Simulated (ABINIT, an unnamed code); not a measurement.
# LiH (Fm-3m): G0W0 with ABINIT, start to end, part 2 of 2

How does a plane-wave GW calculation on LiH (Fm-3m) run from the first input to the gap?

ABINIT 10.8.3.22 (patched build); PBE and many-body steps on it, plane waves. Known limits of the many-body steps: not at the basis limit.

So far. Step 2 (Ground state): The gap is direct, at (0.500, 0.500, 0.000). Step 3 (Bands along the symmetry lines): The gap is 3.022 eV, as in the run before at this level.

The database entry behind the starting cell differs from later determinations by our own check (the deuteride, about 0.2 % short), so it need not match the best structure at ambient conditions.

### 4. Empty states on the mesh, 6×6×6 mesh, 38 bands

Level of this step: DFT, PBE, plane waves, norm-conserving pseudopotentials (ABINIT).

The sums over transitions need many empty states on a uniform mesh; this step solves for them.

run.abi reads:

```
acell 3*1.0 Angstrom
rprim 
  0.000000000000 2.036750000000 2.036750000000
  2.036750000000 -0.000000000000 2.036750000000
  2.036750000000 2.036750000000 -0.000000000000
ntypat 2
znucl 3 1
natom 2
typat 1 2
xred 
  0.000000000000 0.000000000000 0.000000000000
  0.500000000000 0.500000000000 0.500000000000
pp_dirpath "pseudos"
pseudos "Li.upf, H.upf"
ecut 33
ngkpt 6 6 6
nshiftk 1
shiftk 0 0 0
kptopt 1
chksymbreak 0
iscf -2
irdden 1
istwfk *1
nband 38
nbdbuf 4
tolwfr 1e-09
nstep 60
prtvol 0
indata_prefix "in"
outdata_prefix "out"
tmpdata_prefix "tmp"
```

Command:

```bash
$ abinit run.abi > log
```

Numbers of over 12 decimals in the logs are rounded to 6 here.

The program printed:

```text
.Version 10.8.3.22 of ABINIT. v10.8.2 released Aug 2026.

 Symmetries : space group Fm -3 m (#225); Bravais cF (face-center cubic)
[... echo of the input left out ...]
== DATASET  1 ==================================================================
-   mpi_nproc: 1, omp_nthreads: -1 (-1 if OMP is not activated)

--- !DatasetInfo
iteration_state: {dtset: 1, }
dimensions: {natom: 2, nkpt: 16, mband: 38, nsppol: 1, nspinor: 1, nspden: 1, mpw: 1056, }
cutoff_energies: {ecut:  33.0, pawecutdg:  -1.0, }
electrons: {nelect:   4.00000000E+00, charge:   0.00000000E+00, occopt:   1.00000000E+00, tsmear:   1.00000000E-02, }

 Real(R)+Recip(G) space primitive vectors, cartesian coordinates (Bohr,Bohr^-1):
 R(1)=  0.0000000  3.8488997  3.8488997  G(1)= -0.1299073  0.1299073  0.1299073
 R(2)=  3.8488997  0.0000000  3.8488997  G(2)=  0.1299073 -0.1299073  0.1299073
 R(3)=  3.8488997  3.8488997  0.0000000  G(3)=  0.1299073  0.1299073 -0.1299073
 Unit cell volume ucvol=  1.1403542E+02 bohr^3
 Angles (23,13,12)=  6.00000000E+01  6.00000000E+01  6.00000000E+01 degrees

 getcut: wavevector=  0.0000  0.0000  0.0000  ngfft=  30  30  30
         ecut(hartree)=     33.000   => boxcut(ratio)=   2.13368

--- Pseudopotential description ------------------------------------------------
- Li Generated using ONCVPSP code by D. R. Hamann
-  3.00000   3.00000  171031                  znucl, zion, pspdat
12 -101130 1 -1 1944                          pspcod,pspxc,lmax,lloc,mmax
     nproj     2     2
  pspatm : epsatm=    2.74360059
         --- l  ekb(1:nproj) -->
             0   -4.951544   -1.544797
             1   -2.250661   -0.474685
 pspatm: atomic psp has been read  and splines computed

- H Generated using ONCVPSP code by D. R. Hamann
-  1.00000   1.00000  171031                  znucl, zion, pspdat
12 -101130 1 -1 1166                          pspcod,pspxc,lmax,lloc,mmax
     nproj     2     1
  pspatm : epsatm=    0.36186929
         --- l  ekb(1:nproj) -->
             0   -1.701123   -0.534484
             1   -0.503321
 pspatm: atomic psp has been read  and splines computed

--------------------------------------------------------------------------------

================================================================================
 prteigrs : about to open file out_EIG
 Non-SCF case, kpt    1 (  0.00000  0.00000  0.00000), residuals and eigenvalues=
  9.41E-11  4.73E-12  2.14E-11  9.20E-12  9.07E-12  2.29E-10  7.76E-12  1.08E-10
  9.42E-10  6.22E-10  2.13E-11  2.85E-10  3.73E-10  1.06E-10  6.00E-10  6.79E-11
  5.47E-11  3.30E-10  2.83E-10  2.75E-11  1.43E-10  2.78E-10  8.01E-11  2.74E-10
[...]
8.14E-10  7.42E-10  1.13E-09  1.96E-08  1.55E-06  1.99E-05
 -1.6408E+00 -2.0586E-01  5.5593E-01  6.2682E-01  6.2682E-01  6.2682E-01
  7.9790E-01  7.9790E-01  7.9790E-01  8.5133E-01  1.0131E+00  1.0131E+00
[...]
3.0121E+00  3.2384E+00  3.2384E+00  3.3482E+00  3.3482E+00  3.3482E+00
  3.4055E+00  3.4056E+00
 prteigrs : prtvol=0 or 1, do not print more k-points.

--- !ResultsGS
iteration_state: {dtset: 1, }
comment   : Summary of ground state results
lattice_vectors:
- [  0.0000000,   3.8488997,   3.8488997, ]
- [  3.8488997,  -0.0000000,   3.8488997, ]
- [  3.8488997,   3.8488997,  -0.0000000, ]
lattice_lengths: [   5.44317,    5.44317,    5.44317, ]
lattice_angles: [ 60.000,  60.000,  60.000, ] # degrees, (23, 13, 12)
lattice_volume:   1.1403542E+02
convergence: {deltae:  0.000E+00, res2:  0.000E+00, residm:  9.939E-10, diffor:  0.000E+00, }
etotal    :  -7.81769999E+00
entropy   :   0.00000000E+00
fermie    :  -1.27892219E-02
cartesian_stress_tensor: null
pressure_GPa: null
xred      :
- [  0.0000E+00,   0.0000E+00,   0.0000E+00, Li]
- [  5.0000E-01,   5.0000E-01,   5.0000E-01,  H]
cartesian_forces: null
force_length_stats: {min: null, max: null, mean: null, }

 Integrated electronic density in atomic spheres:
 ------------------------------------------------
 Atom  Sphere_radius  Integrated_density
    1        2.00000          2.24993717
    2        2.00000          1.27207296
================================================================================

 ----iterations are completed or convergence reached----

 Mean square residual over all n,k,spin=   23.107E-11; max=  99.387E-11
 reduced coordinates (array xred) for    2 atoms
       0.000000000000      0.000000000000      0.000000000000
       0.500000000000      0.500000000000      0.500000000000

 cartesian coordinates (angstrom) at end:
    1      0.000000     0.000000     0.000000
    2      2.036750     2.036750     2.036750
 length scales=  1.889726125908  1.889726125908  1.889726125908 bohr
              =  1.000000000000  1.000000000000  1.000000000000 angstroms
 prteigrs : about to open file out_EIG
 Eigenvalues (hartree) for nkpt=  16  k points:
 kpt#   1, nband= 38, wtk=  0.00463, kpt=  0.0000  0.0000  0.0000 (reduced coord)
[...]
2.20978    2.20978    2.20978    2.37938    2.37938    2.37938    2.42491    2.42491
   2.42770    2.43670    2.43670    2.43670    3.01207    3.01207    3.01207    3.23844
   3.23844    3.34822    3.34822    3.34822    3.40550    3.40556
 prteigrs : prtvol=0 or 1, do not print more k-points.

== END DATASET(S) ==============================================================
================================================================================

 -outvars: echo values of variables after computation  --------
            nband          38
             nkpt          16
          spgroup         225
 [... the other variables as echoed above ...]

 Calculation completed.
```

This step gave:

- gap: 3.022 eV
- k of the valence top: 0.5, 0.5, 0
- k of the conduction bottom: 0.5, 0.5, 0
- least direct gap: 3.022 eV
- k points computed: 16
- lowest point of the top converged band, above the valence top: 73.8909 eV

On this mesh the gap is 3.022 eV.

### 5. Screening, 6×6×6 mesh, 34 bands, screening to 119.7 eV

The RPA dielectric matrix is built and inverted for each q.

This step: RPA screening on PBE, plane waves, norm-conserving pseudopotentials.

run.abi: that of step 4 with these lines changed.

```diff
@@ -20,10 +20,11 @@
 chksymbreak 0
-iscf -2
-irdden 1
 istwfk *1
-nband 38
-nbdbuf 4
-tolwfr 1e-09
-nstep 60
-prtvol 0
+occopt 1
+irdwfk 1
+optdriver 3
+nband 34
+ecuteps 4.4
+inclvkb 2
+awtr 1
+symchi 1
 indata_prefix "in"
```

Command:

```bash
$ abinit run.abi > log
```

The program printed:

```text
.Version 10.8.3.22 of ABINIT. v10.8.2 released Aug 2026.

 Symmetries : space group Fm -3 m (#225); Bravais cF (face-center cubic)
[... echo of the input left out ...]
== DATASET  1 ==================================================================
-   mpi_nproc: 1, omp_nthreads: -1 (-1 if OMP is not activated)

--- !DatasetInfo
iteration_state: {dtset: 1, }
dimensions: {natom: 2, nkpt: 16, mband: 34, nsppol: 1, nspinor: 1, nspden: 1, mpw: 1056, }
cutoff_energies: {ecut:  33.0, pawecutdg:  -1.0, }
electrons: {nelect:   4.00000000E+00, charge:   0.00000000E+00, occopt:   1.00000000E+00, tsmear:   1.00000000E-02, }

 SCREENING: Calculation of the susceptibility and dielectric matrices

 Based on a program developped by R.W. Godby, V. Olevano, G. Onida, and L. Reining.
 Incorporated in ABINIT by V. Olevano, G.-M. Rignanese, and M. Torrent.
.Using double precision arithmetic ; gwpc =  8

[... cell and pseudopotentials left out ...]
--------------------------------------------------------------------------------

 ==== K-mesh for the wavefunctions ====
 Number of points in the irreducible wedge :    16
[... list of points left out ...]
 Together with 48 symmetry operations and time-reversal symmetry
 yields   216 points in the full Brillouin Zone.

 ==== Q-mesh for the screening function ====
 Number of points in the irreducible wedge :    16
[... list of points left out ...]
 Together with 48 symmetry operations and time-reversal symmetry
 yields   216 points in the full Brillouin Zone.

 setmesh: FFT mesh size selected  =    20x   20x   20
          total number of points  =         8000

 vcoul_init : cutoff-mode = AUXILIARY_FUNCTION
 q-points for optical limit:   1
     1)      0.000010    0.000020    0.000030

- screening: taking advantage of time-reversal symmetry
- Maximum band index for partially occupied states nbvw = 2
- Remaining bands to be divided among processors   nbcw = 32
- Number of bands treated by each node ~32

 Number of electrons calculated from density =    4.0000; Expected =    4.0000
 average of density, n =  0.035077
 r_s =    1.8951
 omega_plasma =   18.0662 [eV]

 calculating chi0 at frequencies [eV] :
  1    0.000000E+00    0.000000E+00
  2    0.000000E+00    1.806615E+01

--------------------------------------------------------------------------------
  q-point number  1        q = ( 0.000000, 0.000000, 0.000000) [r.l.u.]
--------------------------------------------------------------------------------
[... chi0 elements left out ...]
 For q-point:  0.000010 0.000020 0.000030
  dielectric constant =   4.1828
  dielectric constant without local fields =   4.5863

  Average fulfillment of the sum rule on Im[epsilon] for q-point    1 :     74.05  [%]
[... wings left out ...]
  q-point number  2        q = ( 0.166667, 0.000000, 0.000000) [r.l.u.]
--------------------------------------------------------------------------------
[... chi0 elements left out ...]
  Average fulfillment of the sum rule on Im[epsilon] for q-point    2 :     87.96  [%]

 [... 14 further q-points ...]
```

Hardware: 1 MPI rank.

This step gave:

```yaml
eps_infinity_with_local_fields_on_this_mesh_along_the_program_s_q_direction: 4.183
the_same_without_local_fields: 4.586
plasma_frequency: 18.07 eV
plane_waves_in_the_screening_matrix: 59
```

Local fields lower ε∞ by 9 %.

### 6. Self-energy, 6×6×6 mesh, 34 bands, screening to 119.7 eV

The self-energy is evaluated for the states that the input lists, and the levels follow from it, in one-shot runs by the linearised quasiparticle equation.

This step: G0W0 on PBE, plane waves, norm-conserving pseudopotentials.

run.abi: that of step 5 with these lines changed.

```diff
@@ -23,8 +23,17 @@
 irdwfk 1
-optdriver 3
+optdriver 4
 nband 34
+gwcalctyp 0
+ecutsigx 33
+symsigma 1
+nkptgw 2
+kptgw 
+  0.5000000000 0.5000000000 0.0000000000
+  0.0000000000 0.0000000000 0.0000000000
+bdgw 
+  1 5
+  1 6
 ecuteps 4.4
-inclvkb 2
-awtr 1
-symchi 1
+irdscr 1
+ppmodel 1
 indata_prefix "in"
```

Command:

```bash
$ abinit run.abi > log
```

The program printed:

```text
.Version 10.8.3.22 of ABINIT. v10.8.2 released Aug 2026.

 Symmetries : space group Fm -3 m (#225); Bravais cF (face-center cubic)
[... echo of the input left out ...]
== DATASET  1 ==================================================================
-   mpi_nproc: 1, omp_nthreads: -1 (-1 if OMP is not activated)

--- !DatasetInfo
iteration_state: {dtset: 1, }
dimensions: {natom: 2, nkpt: 16, mband: 34, nsppol: 1, nspinor: 1, nspden: 1, mpw: 1056, }
cutoff_energies: {ecut:  33.0, pawecutdg:  -1.0, }
electrons: {nelect:   4.00000000E+00, charge:   0.00000000E+00, occopt:   1.00000000E+00, tsmear:   1.00000000E-02, }

 SIGMA: Calculation of the GW corrections

 Based on a program developped by R.W. Godby, V. Olevano, G. Onida, and L. Reining.
 Incorporated in ABINIT by V. Olevano, G.-M. Rignanese, and M. Torrent.
.Using double precision arithmetic ; gwpc =  8

[... cell and pseudopotentials left out ...]
--------------------------------------------------------------------------------

 ==== K-mesh for the wavefunctions ====
 Number of points in the irreducible wedge :    16
[... list of points left out ...]
 Together with 48 symmetry operations and time-reversal symmetry
 yields   216 points in the full Brillouin Zone.

 ==== Q-mesh for screening function ====
 Number of points in the irreducible wedge :    16
[... list of points left out ...]
 Together with 48 symmetry operations and time-reversal symmetry
 yields   216 points in the full Brillouin Zone.

 vcoul_init : cutoff-mode = AUXILIARY_FUNCTION
 q-points for optical limit:   1
     1)      0.000010    0.000020    0.000030
 setmesh: FFT mesh size selected  =    30x   30x   30
          total number of points  =        27000

 Number of electrons calculated from density =    4.0000; Expected =    4.0000
 average of density, n =  0.035077
 r_s =    1.8951
 omega_plasma =   18.0662 [eV]

 === KS Band Gaps ===
  >>>> For spin  1
   Minimum direct gap =   3.0221 [eV], located at k-point      :   0.5000  0.5000  0.0000
   Fundamental gap    =   3.0221 [eV], Top of valence bands at :   0.5000  0.5000  0.0000
                                       Bottom of conduction at :   0.5000  0.5000  0.0000
 SIGMA fundamental parameters:
 PLASMON POLE MODEL  1
 number of plane-waves for SigmaX                 1037
 number of plane-waves for SigmaC and W             59
 number of plane-waves for wavefunctions          1037
 number of bands                                    34
 number of independent spin polarizations            1
 number of spinorial components                      1
 number of k-points in IBZ                          16
 number of q-points in IBZ                          16
 number of symmetry operations                      48
 number of k-points in BZ                          216
 number of q-points in BZ                          216
 number of frequencies for dSigma/dE                 9
 frequency step for dSigma/dE [eV]                0.25
 number of omega for Sigma on real axis              0
 max omega for Sigma on real axis  [eV]           0.00
 zcut for avoiding poles [eV]                     0.10

 EPSILON^-1 parameters (SCR file):
 dimension of the eps^-1 matrix on file             59
 dimension of the eps^-1 matrix used                59
 number of plane-waves for wavefunctions          1037
 number of bands                                    34
 number of q-points in IBZ                          16
 number of frequencies                               2
 number of real frequencies                          1
 number of imag frequencies                          1

 matrix elements of self-energy operator (all in [eV])

 Perturbative Calculation

--- !SelfEnergy_ee
iteration_state: {dtset: 1, }
kpoint     : [   0.500,    0.500,    0.000, ]
spin       : 1
KS_gap     :    3.022
QP_gap     :    4.835
Delta_QP_KS:    1.812
data: !SigmaeeData |
     Band     E0 <VxcDFT>   SigX SigC(E0)      Z dSigC/dE  Sig(E)    E-E0       E
        1 -44.599 -25.708 -39.768   5.158   0.778  -0.285 -32.635  -6.927 -51.526
        2  -0.348 -11.307 -14.604   1.694   0.771  -0.296 -12.544  -1.237  -1.585
        3   2.674  -7.646  -3.654  -3.282   0.810  -0.235  -7.070   0.576   3.250
        4  10.239  -8.235  -2.665  -4.429   0.779  -0.283  -7.346   0.889  11.128
        5  10.239  -8.235  -2.665  -4.429   0.779  -0.283  -7.346   0.889  11.128

--- !SelfEnergy_ee
iteration_state: {dtset: 1, }
kpoint     : [   0.000,    0.000,    0.000, ]
spin       : 1
KS_gap     :   20.729
QP_gap     :   22.957
Delta_QP_KS:    2.227
data: !SigmaeeData |
     Band     E0 <VxcDFT>   SigX SigC(E0)      Z dSigC/dE  Sig(E)    E-E0       E
        1 -44.649 -25.626 -39.706   5.184   0.777  -0.287 -32.536  -6.911 -51.560
        2  -5.602  -9.916 -15.613   3.507   0.712  -0.404 -11.476  -1.560  -7.162
        3  15.128 -11.719  -4.658  -6.054   0.663  -0.509 -11.051   0.667  15.795
        4  17.057  -8.963  -2.437  -5.323   0.698  -0.433  -8.124   0.839  17.896
        5  17.057  -8.963  -2.437  -5.323   0.698  -0.433  -8.124   0.839  17.896
        6  17.057  -8.963  -2.437  -5.323   0.698  -0.433  -8.124   0.839  17.896

== END DATASET(S) ==============================================================
================================================================================

 -outvars: echo values of variables after computation  --------
           etotal      0.0000000000E+00
            nband          34
             nkpt          16
          spgroup         225
 [... the other variables as echoed above ...]

 Calculation completed.
```

This step gave:

| Item | Value |
| --- | --- |
| G0W0 gap on the points computed | 4.835 eV |
| starting gap on the mesh | 3.022 eV |
| k of the valence top | 0.5, 0.5, 0 |
| k of the conduction bottom | 0.5, 0.5, 0 |
| Z at the valence top | 0.771 |
| Z at the conduction bottom | 0.81 |
| least direct G0W0 gap on the computed points | 4.835 eV |

The gap on the mesh goes from 3.02 eV to 4.83 eV, a correction of +1.81 eV.

Limits: finite bands, cutoff and mesh. v1 is the top filled band, c1 the lowest empty one. The levels before and after the correction (eV, zero at the valence-band top of each column):

```csv
,conduction bottom,valence top
Kohn-Sham,3.02,0.00
G0W0,4.83,0.00
```

```csv
,level,energy (eV)
Kohn-Sham,(0.5 0.5 0) v2,-44.251
Kohn-Sham,(0.5 0.5 0) v1,0.000
Kohn-Sham,(0.5 0.5 0) c1,3.022
Kohn-Sham,(0.5 0.5 0) c2-c3,10.587
G0W0,(0.5 0.5 0) v2,-49.941
G0W0,(0.5 0.5 0) v1,0.000
G0W0,(0.5 0.5 0) c1,4.835
G0W0,(0.5 0.5 0) c2-c3,12.713
```

### 8. Summary of results

* PBE gap: 3.02 eV, direct
* G0W0 gap on the mesh: 4.83 eV
* GW settings: 6×6×6 mesh, 34 bands, screening to 119.7 eV, Godby-Needs plasmon pole
* known limits: not at the basis limit

What this shows: G0W0 moves the gap on the mesh from 3.02 eV to 4.83 eV (+1.81 eV), with Z of 0.77 and 0.81 at the edges. Local fields lower the RPA ε∞ on this mesh from 4.59 to 4.18. Only 2 of the mesh's irreducible points were corrected, so a valley elsewhere could overtake. Bands and cutoff are finite, so the gap is not at the basis limit. The miss can reach some tenths of an eV and take either sign; the mesh is an error of its own. In the G0W0 run levels were corrected at 2 k points alone, so a gap called «on the mesh» is the least over those, and an edge elsewhere would be missed.

[Paths, hosts, dates, memory and timing lines, banners, echoed tables and standing remarks are left out of the program output.]

[Logs are printed without paths, hosts, clocks, repeated set-up lines and the standing remarks that a program may print on its own settings, such as how far it seeks lower states.]

[Runs of the session that timed out or met a known fault of the program may be left out.]

[Hosts, paths, dates, database ids (printed as entryN), source tags and the programs' standing remarks are cut or masked in the printed files.]

[G0W0 gaps are taken among the corrected bands and points alone; a level outside them can change the order at an edge.]

[Where the unnamed code stands beside ABINIT at settings called matched, ABINIT's density can come from a denser mesh and the files from another edition; pairs whose starting gaps differed by over 0.03 eV were left out, so agreement reads better than it is.]
